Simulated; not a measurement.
# V_O in CaO (Fm-3m), charge +2, part 2 of 2

Wanted: the geometry of V_O at charge +2 in CaO (Fm-3m), and the states that it brings. We take a cell of 24 host atoms with 1 O taken out.

Plane-wave PAW DFT, r2SCAN; relaxation and single points of a defect supercell at fixed charge in a uniform background.

So far: The structure; Relaxing the atoms, r2SCAN.

## Step 3: Single point

Level of this step: plane-wave PAW DFT, r2SCAN; single point of a charged defect supercell on the structure relaxed with r2SCAN; PAW set soft_1.

Defect states can disperse in a cell of this size, so the energy is taken again at a 2×2×2 shifted mesh, on the relaxed structure. This run also reports how far each state near the gap is spread.

The sampling is now a 2×2×2 shifted mesh.

Input file qp2.point/input.yaml:

```yaml
crystal:
  checkpoint: "../qp2.relax.run"
  host: checkpoint
total_charge: 2
basis:
  ecutwfc: 500
  xc_grid: 2
hamiltonian:
  xc: r2scan
  pseudopotentials: { kind: paw, paw: { folder: soft_1 } }
kpoints:
  mp_grid: { grid: [2, 2, 2], shift: [0.5, 0.5, 0.5] }
scf:
  occupations: { method: fermi_dirac, width: 0.01 }
  max_iter: 100
output:
  forces: true
  eigenvalues: true
  charged_corrections:
    epsilon: 3.85
    static_epsilon: 16.67
    defect_position: [0.75, 0.25, 0.5]
  eigenstates: { localisation: true }
  populations: true
  band_densities: [{ bands: [v1, v1] }, { bands: [c1, c1] }]
  write_density: true
  write_potential: true
  volumetric_format: npy
  elf: true
checkpoint:
  read: "../qp2.relax.run"
  write: "../qp2.point.run"
  compress: false
  write_wavefunctions: false
  write_every: 100000
```

Run with:

```sh
dft run input.yaml --threads 4 --pin off --max-ram 7536MiB --backend cpu --events-out ev --progress --plain --runs-dir out
```

Numbers of over 12 decimals in the logs are rounded to 6 here.

Output:

```text
[...]
crystal.checkpoint: the structure is that of <dir>, a `relax` run, at its step 5: its result, under r2scan at a charge of 2 e; 23 atoms read, 0 with a starting moment; crystal.structure_sha256 for this input is
[...]
Crystal: 23 atoms, lattice volume = 330.820 Å³
Basis set: ecut = 500 eV, 8407 PW (Γ), exchange–correlation on 100×100×150 points (8 copies of the dense FFT grid, shifted against one another)
Bands: 115, of which v1, the nominal top of the filled ones, is band 92 counted from 1 (91 counted from 0)
Symmetry: 1 space group operations
[...]
k-points: 4 of 8 (time reversal used)
[...]
Stability of the state it starts from, as read at its close in the unpolarized treatment: not read negative (Ritz values of 1 − χ₀K, real part plus size of imaginary part, from 1.0 to 1.6, by its mixing steps under no symmetry)
[...]
SCF iter   7: F=-28175.696038 eV  HF=-28175.696038 eV  |F-HF|=1.96e-9  |Δ(HF+E_count)|=   2.83e-8  Δρ=1.85e-6  dr2=1.29e-8  dr2_τ=5.80e-10  ethr=5.43e-11  ⟨swp⟩=14.5  Hψ=3289  notcnv=0
SCF 1 converged in 7 iterations: F = -28175.696038 eV  dr2 = 1.29e-8
[...]
SCF converged after 7 iterations
Free energy (F): -28175.696038 eV
[...]
Internal energy: -28175.696038 eV  (E = F + TS)
E sigma→0 (E₀):  -28175.696038 eV
Fermi energy:    8.519230 eV
[...]
--- Forces (eV/Å), atoms counted from 1 ---
  atom   1  Ca    -0.01289056     0.01213392     0.00066004
  atom   2  O      0.00036528    -0.00137632    -0.02433561
  atom   3  Ca     0.06871700     0.00686068     0.00162673
  [... 1 atom left out ...]
  atom   5  Ca    -0.00645964    -0.06754319    -0.00158991
  [... 3 atoms left out ...]
  atom   9  Ca     0.00646794     0.00574738     0.04381028
  [... 4 atoms left out ...]
  atom  14  O     -0.04679152    -0.04677026    -0.00966834
  [... 1 atom left out ...]
  atom  16  Ca    -0.00600174    -0.00599743    -0.04279678
  atom  17  O      0.04691018     0.04763511     0.01020350
  [... 1 atom left out ...]
  atom  19  O     -0.00111378     0.00111203    -0.02477147
  atom  20  Ca     0.00718317     0.06913159     0.00109639
  [... 1 atom left out ...]
  atom  22  Ca    -0.06747866    -0.00661757    -0.00108526
  [... 1 atom left out ...]
  max |Σ_I F_I| component: 5.37e-3 eV/Å
--- Charged-cell corrections in eV (Makov–Payne, q = +2.000 e, ε = 3.850 of the electrons, 16.670 with the ions) ---
[...]
E_corr1          = +3.014565  (monopole, q²α_M/2εL)
  F Makov-Payne    = n/a  (the rows are of the electrons' constant alone; dft place-levels tells what screens the charge)
[...]
--- Band table (eV) ---
[...]
[... further k-points left out ...]
--- Löwdin populations: 23 sites ---
  site symbol       q [e]
     0     Ca      8.3272
     1      O      7.3422
     2     Ca      8.3263
  [... 1 atom left out ...]
     4     Ca      8.3263
  [... 3 atoms left out ...]
     8     Ca      8.3268
  [... 4 atoms left out ...]
    13      O      7.3461
  [... 1 atom left out ...]
    15     Ca      8.3268
    16      O      7.3462
  [... 1 atom left out ...]
    18      O      7.3422
    19     Ca      8.3263
  [... 1 atom left out ...]
    21     Ca      8.3263
  [... 1 atom left out ...]
  spilling = 0.018007 (of n_electrons = 184.000000)
--- Band densities, each state counted as filled ---
  window                                       electrons  max residual (eV)  cut levels
  bands: [v1, v1]                               2.000000             1.3e-9           0
  bands: [c1, c1]                               2.000000             4.5e-4           0
```

Elapsed: 16 s, on 4 threads of Arm Neoverse V1, shared host; peak memory 1.2 GiB; 58 s of CPU time.

The column dr2 measures how far the density is from self-consistency, as an energy; F and HF (Harris–Foulkes) agree once it is small.

Under r2SCAN at a 2×2×2 shifted mesh the largest force component on this structure is 0.07 eV/Å.

From eigenstates.tsv, first k-point; energies on the run's zero. The participation number counts the atoms that a state is spread over, of 23; bands count from 0.

| spin | band | energy (eV) | occupation | participation | largest share on | share |
| --- | --- | --- | --- | --- | --- | --- |
| both | 86 | 6.810 | 2.00 | 7.6 | O2 | 0.16 |
| both | 87 | 6.843 | 2.00 | 9.6 | O10 | 0.20 |
| both | 88 | 6.899 | 2.00 | 8.9 | O19 | 0.14 |
| both | 89 | 6.937 | 2.00 | 8.5 | O10 | 0.25 |
| both | 90 | 7.234 | 2.00 | 8.6 | O4 | 0.15 |
| both | 91 | 7.302 | 2.00 | 7.4 | O21 | 0.16 |
| both | 92 | 9.736 | 0.00 | 9.0 | Ca9 | 0.14 |
| both | 93 | 11.888 | 0.00 | 18.5 | Ca1 | 0.08 |
| both | 94 | 12.311 | 0.00 | 16.9 | Ca9 | 0.10 |
| both | 95 | 12.630 | 0.00 | 17.1 | Ca7 | 0.09 |
| both | 96 | 12.710 | 0.00 | 14.4 | Ca9 | 0.11 |

Under r2SCAN at the first k-point of a 2×2×2 shifted mesh, the highest filled state is spread over 7 of 23 atoms, and the lowest empty one, 2.43 eV above it, is spread over 9 of 23 atoms.

Valence electrons by atom (Löwdin), nearest atoms first, with the excess over far atoms of the same element, which can also hold differences between inequivalent host sites (the log counts sites from 0):

| atom | distance from the centre (Å) | electrons | excess |
| --- | --- | --- | --- |
| Ca9 | 2.54 | 8.327 | -0.003 |
| Ca16 | 2.55 | 8.327 | -0.003 |
| Ca20 | 2.56 | 8.326 | -0.004 |
| Ca3 | 2.56 | 8.326 | -0.004 |
| Ca22 | 2.57 | 8.326 | -0.004 |
| Ca5 | 2.57 | 8.326 | -0.004 |
| O14 | 3.32 | 7.346 | 0.008 |
| O19 | 3.33 | 7.342 | 0.004 |

Smooth density of the highest filled band in the ac plane at fractional y = 0.250, through the centre, with atoms of O within 0.45 Å of it.

Ten steps, logarithmic in the rise over the least value, from '0' (0.00 Å⁻³) to '9' (0.22 Å⁻³), each cell a mean:
```
0111000000111000000
1233210000233200000
1246643100235631100
0247996410135876310
0125798531012478631
0002356531000025531
0000012321000001221
0010000111000000000
1232100000000000000
1355420000000000000
1368851000000000000
0247996310000000000
0013798531000000000
0001367631000000000
0000134431000000000
0000001210000000000
1221000000011000000
1344311000134310000
1357753100136752100
0258996310025787420
0124787521012357631
0001245421000014432
0000012211000001221
0000000000000000000
```
Columns run along a (6.8 Å), rows up along c (10.2 Å). Atoms in or near the plane, at fractional coordinates: O at (0.24, 0.17), O at (0.25, 0.50), O at (0.26, 0.83), O at (0.75, 0.17), O at (0.75, 0.83).

Smooth density of the lowest empty band in the ac plane at fractional y = 0.250, through the centre, with atoms of O within 0.45 Å of it.

Ten steps, logarithmic in the rise over the least value, from '0' (0.00 Å⁻³) to '9' (0.14 Å⁻³), each cell a mean:
```
1111000000001111000
1122100000001221100
0124410000001343100
0013543100001454100
0000366300001565100
0000144201211144200
0000000013444321000
0000000235666654200
0000001356788876531
2110011357889998764
4234343256899999876
5336776346789999987
6424655324689999998
7531212213578999998
6531000001356788888
6421000000024567777
4310000000000235555
2012200000001221233
0035620000002563100
0025642000001365200
0001254210001354100
0000033210001233100
0000011211000112100
0000000110001111100
```
Columns run along a (6.8 Å), rows up along c (10.2 Å). Atoms in or near the plane, at fractional coordinates: O at (0.24, 0.17), O at (0.25, 0.50), O at (0.26, 0.83), O at (0.75, 0.17), O at (0.75, 0.83).

ELF in the ac plane at fractional y = 0.250, through the centre, with atoms of O within 0.45 Å of it. It is the smooth field of the valence electrons, not physical close to the nuclei.

Ten even steps from '_' (0.01) to '@' (0.81), each cell a mean:
```
__..----::..________..::--::..________
__==##%%%%**::______::##%%%%##--______
__++@@@@@@@@%%--____--%%@@@@@@@@++..__
__==%%@@****@@%%--__::##@@%%**@@@@++..
__..++@@%%**@@@@**..__==%%@@**%%@@%%::
____..++@@@@@@@@##::____==%%@@@@@@%%--
________--**##%%**--______==##%%%%**::
__________..::::--::________::----::__
__::--==--..__________________________
..++%%@@%%**--________________________
::**@@@@@@@@%%==..____________________
::**@@@@****@@%%++..__________________
__::**@@%%##@@@@**::__________________
____::++%%@@@@@@**::__________________
______..--**##**==..__________________
......______....________......________
::++++++--..________..==++**++::______
::##@@@@@@##--______--##@@@@@@**::____
..**@@@@%%@@%%--____--%%@@@@%%@@##::__
__==@@@@++##@@%%--__..**@@%%++%%@@**..
__..**@@@@%%@@@@++____::##@@%%%%@@%%--
____..++%%@@@@%%++..____::**@@@@@@%%--
________--++**++--________..==****++::
____________....________________....__
```
Columns run along a (6.8 Å), rows up along c (10.2 Å). Atoms in or near the plane, at fractional coordinates: O at (0.24, 0.17), O at (0.25, 0.50), O at (0.26, 0.83), O at (0.75, 0.17), O at (0.75, 0.83).

From the caveats of place-levels on the r2SCAN run of this state at a 2×2×2 shifted mesh, each cut to its opening words:

- charge +2: its alignment with the host at atomic sites is doubtful: the mean over the far sites moves by +0.5062 eV from their farther parts to their nearer, more than [...]
- charge +2: the far atoms show a dipole or second moment of the defect's charge, for which the correction takes or leaves out 0.264 eV: further moments aren't read, and [...]
- charge +2: its displacements don't fall off away from the defect: farther atoms stand 0.039 Å off the host's places

## Step 4: Summary of results

```json
{
 "charge": "+2",
 "total moment": "none, the run has no spin polarisation",
 "energy gained in the first finished relaxation of this state as set up": "1.75 eV, from the randomly displaced start",
 "largest displacement from the ideal sites": "0.17 Å",
 "atoms nearest to the centre": "Ca 2.54, Ca 2.55, Ca 2.56, Ca 2.56, Ca 2.57, Ca 2.57 Å",
 "correction by place-levels, image charge and alignment (r2SCAN)": "0.26 eV",
 "highest filled state at the first k-point": "spread over 7 of 23 atoms",
 "lowest empty state at the first k-point": "2.43 eV above it, spread over 9 of 23 atoms"
}
```

What this shows: At charge +2 the cell relaxes by 1.75 eV from its start (a figure that depends in part on that start) in its first finished relaxation; after the last one (r2SCAN) atoms stand up to 0.17 Å from the ideal sites; at the first k-point the highest filled state is spread over 7 of 23 atoms and the lowest empty one lies 2.43 eV above it. place-levels (r2SCAN) holds charge +2 at 0 μB, and puts (+2/+1) at 1.48 eV above the valence top, with a gap of 4.20 eV. The energy fell by 1.748 eV from the randomly displaced start; against the sites as typed, Ca20 ends farthest off, by 0.17 Å, once the mean shift is taken out. Against a neutral run at the same places, place-levels reads the difference in charge as narrow (0.43 Å where it is widest against the cell, wide from 0.96 Å); the carrier so read can be that of either run. Limits: the images are only 6.8 Å apart; r2SCAN makes the gap too small and tends to spread out bound carriers.

[Logs are printed without paths, hosts, clocks, repeated set-up lines and the standing remarks that a program may print on its own settings, such as how far it seeks lower states.]

[Hosts, paths, dates, database ids (printed as entryN), source tags and the programs' standing remarks are cut or masked in the printed files.]

[A defect's name tells the site on which it was built; relaxed atoms can leave that site.]

[For some hosts the program warned that the k-mesh of the response run may be too coarse for force constants and the static dielectric constant; such warnings are not shown here.]
